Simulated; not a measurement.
# SnSe2: B_T against temperature, fitted and tested on a withheld row

System: SnSe2, 1 Sn and 2 Se in the cell, space group P-3m1. Cell as run: a = 3.800, b = 3.800, c = 5.893 Å, angles 90.0, 90.0, 120.0°, 3 atoms. From the study “Quasi-harmonic thermodynamics of SnSe2 (P-3m1)”.

Method: DFT LDA, scalar-relativistic, plane waves, PAW; PAW set soft_1. Settings shared by all rows: cutoff 487.2 eV, 12×12×6 k-mesh, Gaussian occupations, smearing width 0.01 eV, search for lower states off, 3×3×2 q-mesh, PAW set soft 1. The program's warnings: phonon interpolation lacks quadrupole term and thermal expansion settings.

Quasi-harmonic; a, b, c are the run's own cell vectors.

Results; the value marked ? is withheld:

```csv
temperature (K),B_T (GPa)
0,31.21
50,31.03
100,30.75
150,30.46
200,30.16
250,29.85
298.15,29.55
300,29.53
350,29.20
400,28.87
450,28.54
500,28.20
550,27.88
600,27.56
650,27.25
700,26.95
750,?
800,26.37
```

**Question.** Choose a law, fit it, and give the withheld B_T (temperature = 750 K).

**Law.** Once most modes are excited, both the growth of the volume and the vibrations' own part of the curvature go almost in proportion to T, so B_T is close to a straight line. Only rows from 300 K up are used. In symbols, B_T = c0 + c1 τ, τ = T/100 K, with B_T in GPa.

**Fit.** Least squares on 10 rows: the means are 5.3 for τ and 28.035 for the value; the sums about the means are Sxx = 23.1 and Sxy = -14.72. So c1 = Sxy/Sxx = -0.63723 and c0 = 28.035 − c1 × 5.3 = 31.4123.

```csv
temperature (K),τ,computed,fit,computed − fit
300,3,29.53,29.501,0.029
350,3.5,29.20,29.182,0.018
400,4,28.87,28.863,0.007
450,4.5,28.54,28.545,-0.005
500,5,28.20,28.226,-0.026
550,5.5,27.88,27.908,-0.028
600,6,27.56,27.589,-0.029
650,6.5,27.25,27.270,-0.020
700,7,26.95,26.952,-0.002
800,8,26.37,26.314,0.056
```

The modulus falls by 0.637 GPa for each 100 K, 2.2 % of its value at 300 K.

**Prediction.** At temperature = 750 K, τ = 7.5, so the law predicts 26.633 GPa. The computed value is 26.65 GPa, 0.017 above the prediction (0.1 % of it). The row lies between fitted rows, so this is an interpolation. The miss is smaller than the rms residual of the fit, 0.027.

Measured cost: 3.9 min on 1 × NVIDIA GB200 (shared by up to 2 runs) with 18 threads of Arm Neoverse V2, shared host (DFPT phonons and thermal expansion, LDA, SnSe2, 3 atoms, k-mesh 12×12×6, cutoff 487.2 eV, q-mesh 3×3×2).

[Logs are printed without paths, hosts, clocks, repeated set-up lines and the standing remarks that a program may print on its own settings, such as how far it seeks lower states.]

[Hosts, paths, dates, database ids (printed as entryN), source tags and the programs' standing remarks are cut or masked in the printed files.]

[A step with changed settings may run another functional than the one named; its input shows which.]

[Pressures of single members of a volume series are the stress at the run's cutoff; with an incomplete basis they can lie off −dE/dV of the same runs, and they are not shown converged.]
